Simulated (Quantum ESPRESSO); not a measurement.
**Angle-resolved view of monolayer MgCl2**

How far below the vacuum do the levels of monolayer MgCl2 lie, and where along the normal do they sit?

Program: Quantum ESPRESSO 7.5. Level of theory: DFT, PBEsol, plane waves, ultrasoft GBRV pseudopotentials, scalar-relativistic. Results are calculated unless marked as measured.

## Step 1: The structure

The cell holds 3 atoms: 2 Cl and 1 Mg. Its edges and angles: a = 3.933 Å, b = 3.933 Å, c = 17.662 Å, α = 90.0°, β = 90.0°, γ = 90.0°. It derives from MgCl2. How the cell was made: sheets cut from a layered crystal; 1 sheet. Regions: L1, 1 atom (1 Cl); L2, 1 atom (1 Mg); L3, 1 atom (1 Cl). Vacuum lies along c.

## Step 2: Relaxing the atoms

The cut or typed positions aren't at rest, and spectra shift with geometry, so the relaxation comes first. A dispersion term is on.

Input file relax.in:

```
&control
  calculation = 'relax'
  prefix = 'pes'
  outdir = './tmp'
  pseudo_dir = './pp'
  tprnfor = .true.
  nstep = 45
  forc_conv_thr = 0.00117
/
&system
  ibrav = 0
  nat = 3
  ntyp = 2
  ecutwfc = 40.0
  ecutrho = 200.0
  occupations = 'smearing'
  nbnd = 20
  smearing = 'fd'
  degauss = 0.00147
  vdw_corr = 'dft-d3'
  dftd3_version = 4
/
&electrons
  conv_thr = 1.8e-08
  mixing_beta = 0.3
  electron_maxstep = 120
  mixing_mode = 'local-TF'
/
&ions
/
ATOMIC_SPECIES
Cl 35.4500 cl_pbesol_v1.4.uspp.F.UPF
Mg 24.3050 mg_pbesol_v1.4.uspp.F.UPF
CELL_PARAMETERS angstrom
 3.933483000 0.000000000 0.000000000
 0.000000000 3.933483000 0.000000000
 0.000000000 0.000000000 17.661942905
ATOMIC_POSITIONS crystal
Cl 0.000000000 0.500000000 0.575358156
Mg 0.500000000 0.500000000 0.500000000
Cl 0.500000000 0.000000000 0.424641844
K_POINTS automatic
6 6 1 0 0 0
```

The run is started by

```
> OMP_NUM_THREADS=1 mpirun -n 4 pw.x -nk 4 -in relax.in > relax.out
```

The program printed:

```text
Program PWSCF v.7.5 starts

     This program is part of the open-source Quantum ESPRESSO suite
     for quantum simulation of materials; please cite
         "P. Giannozzi et al., J. Phys.:Condens. Matter 21 395502 (2009);
         "P. Giannozzi et al., J. Phys.:Condens. Matter 29 465901 (2017);
         "P. Giannozzi et al., J. Chem. Phys. 152 154105 (2020);
          URL
     in publications or presentations arising from this work. More details at

     Parallel version (MPI & OpenMP), running on       4 processor cores
     Number of MPI processes:                 4
     Threads/MPI process:                     1

     MPI processes distributed on     1 nodes
     169611 MiB available memory on the printing compute node when the environment starts

     Current dimensions of program PWSCF are:
     Max number of different atomic species (ntypx) = 10
     Max number of k-points (npk) =  40000
     Max angular momentum in pseudopotentials (lmaxx) =  4
     Message from routine setup:
     using ibrav=0 with symmetry is DISCOURAGED, use correct ibrav instead

     K-points division:     npool     =       4
     Subspace diagonalization in iterative solution of the eigenvalue problem:
     a serial algorithm will be used

     G-vector sticks info
     --------------------
     sticks:   dense  smooth     PW     G-vecs:    dense   smooth      PW
     Sum         877     697    213                88115    62831   10349

     Using Slab Decomposition

     bravais-lattice index     =            0
     lattice parameter (alat)  =       7.4332  a.u.
     unit-cell volume          =    1844.1219 (a.u.)^3
     number of atoms/cell      =            3
     number of atomic types    =            2
     number of electrons       =        24.00
     number of Kohn-Sham states=           20
     kinetic-energy cutoff     =      40.0000  Ry
     charge density cutoff     =     200.0000  Ry
     scf convergence threshold =      1.8E-08
     mixing beta               =       0.3000
     number of iterations used =            8  local-TF  mixing
     energy convergence thresh.=      1.0E-04
     force convergence thresh. =      1.2E-03
     Exchange-correlation= SLA  PW   PSX  PSC
                           (   1   4  10   8   0   0   0)
     nstep                     =           45

     celldm(1)=   7.433206  celldm(2)=   0.000000  celldm(3)=   0.000000
     celldm(4)=   0.000000  celldm(5)=   0.000000  celldm(6)=   0.000000

     crystal axes: (cart. coord. in units of alat)
               a(1) = (   1.000000   0.000000   0.000000 )
               a(2) = (   0.000000   1.000000   0.000000 )
               a(3) = (   0.000000   0.000000   4.490154 )

     reciprocal axes: (cart. coord. in units 2 pi/alat)
               b(1) = (  1.000000  0.000000  0.000000 )
               b(2) = (  0.000000  1.000000  0.000000 )
               b(3) = (  0.000000  0.000000  0.222710 )

     PseudoPot. # 1 for Cl read from file:
     ./pp/cl_pbesol_v1.4.uspp.F.UPF
     Pseudo is Ultrasoft + core correction, Zval =  7.0
     Generated by new atomic code, or converted to UPF format
     Using radial grid of  909 points,  6 beta functions with:
                l(1) =   0
                l(2) =   0
                l(3) =   1
                l(4) =   1
                l(5) =   2
                l(6) =   2
     Q(r) pseudized with  8 coefficients,  rinner =    1.300   1.300   1.300
                                                       1.300   1.300

     PseudoPot. # 2 for Mg read from file:
     ./pp/mg_pbesol_v1.4.uspp.F.UPF
     Pseudo is Ultrasoft, Zval = 10.0
     Generated by new atomic code, or converted to UPF format
     Using radial grid of  821 points,  7 beta functions with:
                l(1) =   0
                l(2) =   0
                l(3) =   0
                l(4) =   1
                l(5) =   1
                l(6) =   2
                l(7) =   2
     Q(r) pseudized with  8 coefficients,  rinner =    1.200   1.200   1.200
                                                       1.200   1.200

     atomic species   valence    mass     pseudopotential
     Cl                7.00    35.45000     Cl( 1.00)
     Mg               10.00    24.30500     Mg( 1.00)

      8 Sym. Ops. (no inversion) found

   Cartesian axes

     site n.     atom                  positions (alat units)
         1        Cl     tau(   1) = (   0.0000000   0.5000000   2.5834465  )
         2        Mg     tau(   2) = (   0.5000000   0.5000000   2.2450768  )
         3        Cl     tau(   3) = (   0.5000000   0.0000000   1.9067071  )

     --------------------------------------------
     DFT-D3 Dispersion Correction (3-body terms):
     --------------------------------------------
       Reference C6 values for interpolation:

         atom   Coordination number   C6
         Mg         0.000          1366.75
         Mg         0.963           902.54
         Mg         1.950           351.12
         Cl         0.000           184.69
         Cl         0.997           180.80

       Values used:

         atom   Coordination number  R0_AB[au]  C6      C8
         Cl         2.033            2.933    180.80   7543.50
         Mg         4.297            3.292    351.12  31436.69
         Cl         2.033            2.933    180.80   7543.50

         Molecular C6 ( Ry / a.u.^6 ) =      2019.56

     number of k points=    10  Fermi-Dirac smearing, width (Ry)=  0.0015
                       cart. coord. in units 2pi/alat
        k(    1) = (   0.0000000   0.0000000   0.0000000), wk =   0.0555556
        k(    2) = (   0.0000000   0.1666667   0.0000000), wk =   0.2222222
        k(    3) = (   0.0000000   0.3333333   0.0000000), wk =   0.2222222
        k(    4) = (   0.0000000  -0.5000000   0.0000000), wk =   0.1111111
        k(    5) = (   0.1666667   0.1666667   0.0000000), wk =   0.2222222
        k(    6) = (   0.1666667   0.3333333   0.0000000), wk =   0.4444444
        k(    7) = (   0.1666667  -0.5000000   0.0000000), wk =   0.2222222
        k(    8) = (   0.3333333   0.3333333   0.0000000), wk =   0.2222222
        k(    9) = (   0.3333333  -0.5000000   0.0000000), wk =   0.2222222
        k(   10) = (  -0.5000000  -0.5000000   0.0000000), wk =   0.0555556

     Dense  grid:    88115 G-vectors     FFT dimensions: (  36,  36, 160)

     Smooth grid:    62831 G-vectors     FFT dimensions: (  30,  30, 135)

     Estimated max dynamical RAM per process >     143.56 MB

     Estimated total dynamical RAM >     509.70 MB

     Initial potential from superposition of free atoms

[...]
atom    2 type  2   force =     0.00000000    0.00000000    0.00000000
     atom    3 type  1   force =     0.00000000    0.00000000    0.00189819

     Total force =     0.002684     Total SCF correction =     0.000026
     Energy error            =      6.8E-05 Ry
     Gradient error          =      1.9E-03 Ry/Bohr

     number of scf cycles    =   5
     number of bfgs steps    =   4

     energy             old  =    -191.9268412103 Ry
     energy             new  =    -191.9269089080 Ry

     CASE: energy            _new < energy            _old

     new trust radius        =       0.0183854396 bohr
     new conv_thr            =       0.0000000002 Ry

ATOMIC_POSITIONS (crystal)
Cl               0.0000000000        0.5000000000        0.5738173919
Mg               0.5000000000        0.5000000000        0.5000000000
Cl               0.5000000000        0.0000000000        0.4261826081

     XML data file
     NEW-OLD atomic charge density approx. for the potential

[...]
per-process dynamical memory:    75.2 Mb

     Self-consistent Calculation

[...]
total energy              =    -191.92694145 Ry
[...]
iteration #  3     ecut=    40.00 Ry     beta= 0.30
     Davidson diagonalization with overlap
     ethr =  6.57E-08,  avg # of iterations =  2.0

[...]
total cpu time spent up to now is       91.7 secs

     total energy              =    -191.92694359 Ry
     estimated scf accuracy    <       0.00000122 Ry

     iteration #  4     ecut=    40.00 Ry     beta= 0.30
     Davidson diagonalization with overlap
     ethr =  5.10E-09,  avg # of iterations =  2.6

     negative rho (up, down):  3.040E-02 0.000E+00

     total cpu time spent up to now is       93.3 secs

     total energy              =    -191.92694355 Ry
     estimated scf accuracy    <       0.00000064 Ry

     iteration #  5     ecut=    40.00 Ry     beta= 0.30
     Davidson diagonalization with overlap
     ethr =  2.66E-09,  avg # of iterations =  2.0

     negative rho (up, down):  3.040E-02 0.000E+00

     total cpu time spent up to now is       94.9 secs

     total energy              =    -191.92694366 Ry
     estimated scf accuracy    <       0.00000014 Ry

     iteration #  6     ecut=    40.00 Ry     beta= 0.30
     Davidson diagonalization with overlap
     ethr =  5.85E-10,  avg # of iterations =  1.2

     negative rho (up, down):  3.042E-02 0.000E+00

     total cpu time spent up to now is       96.5 secs

     total energy              =    -191.92694371 Ry
     estimated scf accuracy    <       0.00000009 Ry

     iteration #  7     ecut=    40.00 Ry     beta= 0.30
     Davidson diagonalization with overlap
     ethr =  3.56E-10,  avg # of iterations =  2.0

     negative rho (up, down):  3.042E-02 0.000E+00

     total cpu time spent up to now is       98.1 secs

     total energy              =    -191.92694373 Ry
     estimated scf accuracy    <          5.9E-09 Ry

     iteration #  8     ecut=    40.00 Ry     beta= 0.30
     Davidson diagonalization with overlap
     ethr =  2.44E-11,  avg # of iterations =  3.1

     negative rho (up, down):  3.043E-02 0.000E+00

     total cpu time spent up to now is       99.7 secs

     total energy              =    -191.92694373 Ry
     estimated scf accuracy    <          2.7E-09 Ry

     iteration #  9     ecut=    40.00 Ry     beta= 0.30
     Davidson diagonalization with overlap
     ethr =  1.14E-11,  avg # of iterations =  2.0

     negative rho (up, down):  3.043E-02 0.000E+00

     total cpu time spent up to now is      101.3 secs

     total energy              =    -191.92694373 Ry
     estimated scf accuracy    <          2.9E-10 Ry

     iteration # 10     ecut=    40.00 Ry     beta= 0.30
     Davidson diagonalization with overlap
     ethr =  1.19E-12,  avg # of iterations =  1.1

     negative rho (up, down):  3.043E-02 0.000E+00

     total cpu time spent up to now is      102.4 secs

     End of self-consistent calculation

          k = 0.0000 0.0000 0.0000 (  7899 PWs)   bands (ev):

[...]
k = 0.0000 0.1667 0.0000 (  7935 PWs)   bands (ev):

[...]
k = 0.0000 0.3333 0.0000 (  7877 PWs)   bands (ev):

[...]
3.6863   4.0724   4.6566   4.7214

          k = 0.0000-0.5000 0.0000 (  7842 PWs)   bands (ev):

[...]
3.8095   4.3818   4.6230   4.6250

          k = 0.1667 0.1667 0.0000 (  7909 PWs)   bands (ev):

[...]
3.4824   4.0396   4.2627   4.8272

          k = 0.1667 0.3333 0.0000 (  7881 PWs)   bands (ev):

[...]
3.7297   4.1457   4.4287   4.7366

          k = 0.1667-0.5000 0.0000 (  7840 PWs)   bands (ev):

   -78.6064 -45.5870 -45.5627 -45.5611 -18.2422 -18.1979  -8.2943  -7.1362
    -6.9954  -6.3811  -6.1219  -5.7232   1.9371   2.6185   2.6712   3.6488
     4.0371   4.5233   4.7804   4.8770

          k = 0.3333 0.3333 0.0000 (  7884 PWs)   bands (ev):

   -78.6064 -45.5870 -45.5622 -45.5622 -18.2434 -18.1406  -8.1797  -7.3467
    -6.9062  -6.4356  -6.3500  -5.8220   1.8226   2.1756   2.9552   3.6957
     4.1176   4.4194   4.9391   5.0647

          k = 0.3333-0.5000 0.0000 (  7828 PWs)   bands (ev):

   -78.6064 -45.5869 -45.5627 -45.5622 -18.1698 -18.1546  -8.3399  -7.3155
    -6.9420  -6.4368  -6.4071  -5.9015   1.7746   1.8211   2.8549   4.0281
     4.6464   5.1766   5.2404   5.6419

          k =-0.5000-0.5000 0.0000 (  7804 PWs)   bands (ev):

   -78.6064 -45.5869 -45.5627 -45.5627 -18.1326 -18.1326  -8.4393  -7.3465
    -6.8792  -6.4860  -6.4860  -6.0008   1.4690   1.4690   2.8764   4.0605
     5.4196   6.0598   6.1626   6.3915

     the Fermi energy is    -4.0832 ev

!    total energy              =    -191.92694373 Ry
     estimated scf accuracy    <          1.3E-10 Ry
     smearing contrib. (-TS)   =       0.00000000 Ry
     internal energy E=F+TS    =    -191.92694373 Ry

     The total energy is F=E-TS. E is the sum of the following terms:
     one-electron contribution =    -579.34058047 Ry
     hartree contribution      =     286.92458750 Ry
     xc contribution           =     -35.37746853 Ry
     ewald contribution        =     135.88628945 Ry
     DFT-D3 Dispersion         =      -0.01977168 Ry

     convergence has been achieved in  10 iterations

     negative rho (up, down):  3.043E-02 0.000E+00

     Forces acting on atoms (cartesian axes, Ry/au):

     atom    1 type  1   force =     0.00000000    0.00000000    0.00000410
     atom    2 type  2   force =     0.00000000    0.00000000    0.00000000
     atom    3 type  1   force =     0.00000000    0.00000000   -0.00000410

     Total force =     0.000006     Total SCF correction =     0.000011
     SCF correction compared to forces is large: reduce conv_thr to get better values
     Energy error            =      3.5E-05 Ry
     Gradient error          =      4.1E-06 Ry/Bohr

     bfgs converged in   6 scf cycles and   5 bfgs steps
     (criteria: energy <  1.0E-04 Ry, force <  1.2E-03 Ry/Bohr)

     End of BFGS Geometry Optimization

     Final energy             =    -191.9269437336 Ry

     File ./tmp/pes.bfgs deleted, as requested
Begin final coordinates

ATOMIC_POSITIONS (crystal)
Cl               0.0000000000        0.5000000000        0.5738173919
Mg               0.5000000000        0.5000000000        0.5000000000
Cl               0.5000000000        0.0000000000        0.4261826081
End final coordinates

     XML data file, charge density, pseudopotentials, collected wavefunctions

     Called by init_run:

     Called by electrons:

     Called by c_bands:

     Called by *egterg:

     Called by h_psi:
                                        0.00s GPU  (     669 calls)

     General routines

     Parallel routines

=------------------------------------------------------------------------------=
   JOB DONE.
=------------------------------------------------------------------------------=
```

It took 1.7 min on 4 MPI ranks of Intel Xeon Platinum 8259CL at 2.50GHz (Skylake/Cascade Lake), shared host; 6.9 min of CPU time.

Relaxation path:

```
step  energy less that of the first step (eV)  largest force (eV/Å)
   1                                   0.0000                0.1365
   2                                  -0.0007                0.1226
   3                                  -0.0014                0.1068
   4                                  -0.0023                0.0837
   5                                  -0.0032                0.0488
   6                                  -0.0037                0.0001
```

The atoms that moved most (Å):

```
atom     dx     dy      dz  length
 Cl3  0.000  0.000   0.027   0.027
 Cl1  0.000  0.000  -0.027   0.027
```

Final coordinates:

```cif
data_structure
_symmetry_space_group_name_H-M 'P 1'
_symmetry_Int_Tables_number 1
_cell_length_a 3.9335
_cell_length_b 3.9335
_cell_length_c 17.6619
_cell_angle_alpha 90.000
_cell_angle_beta 90.000
_cell_angle_gamma 90.000
_cell_volume 273.27
loop_
_atom_site_label
_atom_site_type_symbol
_atom_site_fract_x
_atom_site_fract_y
_atom_site_fract_z
_atom_site_occupancy
Cl1 Cl 0.00000 0.50000 0.57382 1
Mg2 Mg 0.50000 0.50000 0.50000 1
Cl3 Cl 0.50000 0.00000 0.42618 1
```

This step gave:

* free energy: -2611.2991 eV
* Fermi energy: -4.083 eV
* gap on the k-mesh: 5.282 eV

The relaxation ends 1.2 meV an atom lower, with a largest force of 1.1e-4 eV/Å.

(Continued in part 2 of 5.)

[Logs are printed without paths, hosts, clocks, repeated set-up lines and the standing remarks that a program may print on its own settings, such as how far it seeks lower states.]

[Hosts, paths, dates, database ids (printed as entryN), source tags and the programs' standing remarks are cut or masked in the printed files.]

[Maps of the electrostatic potential energy from the unnamed code leave out the sawtooth potential of an applied field or a dipole correction, so their vacuum need not be flat; work functions include it.]
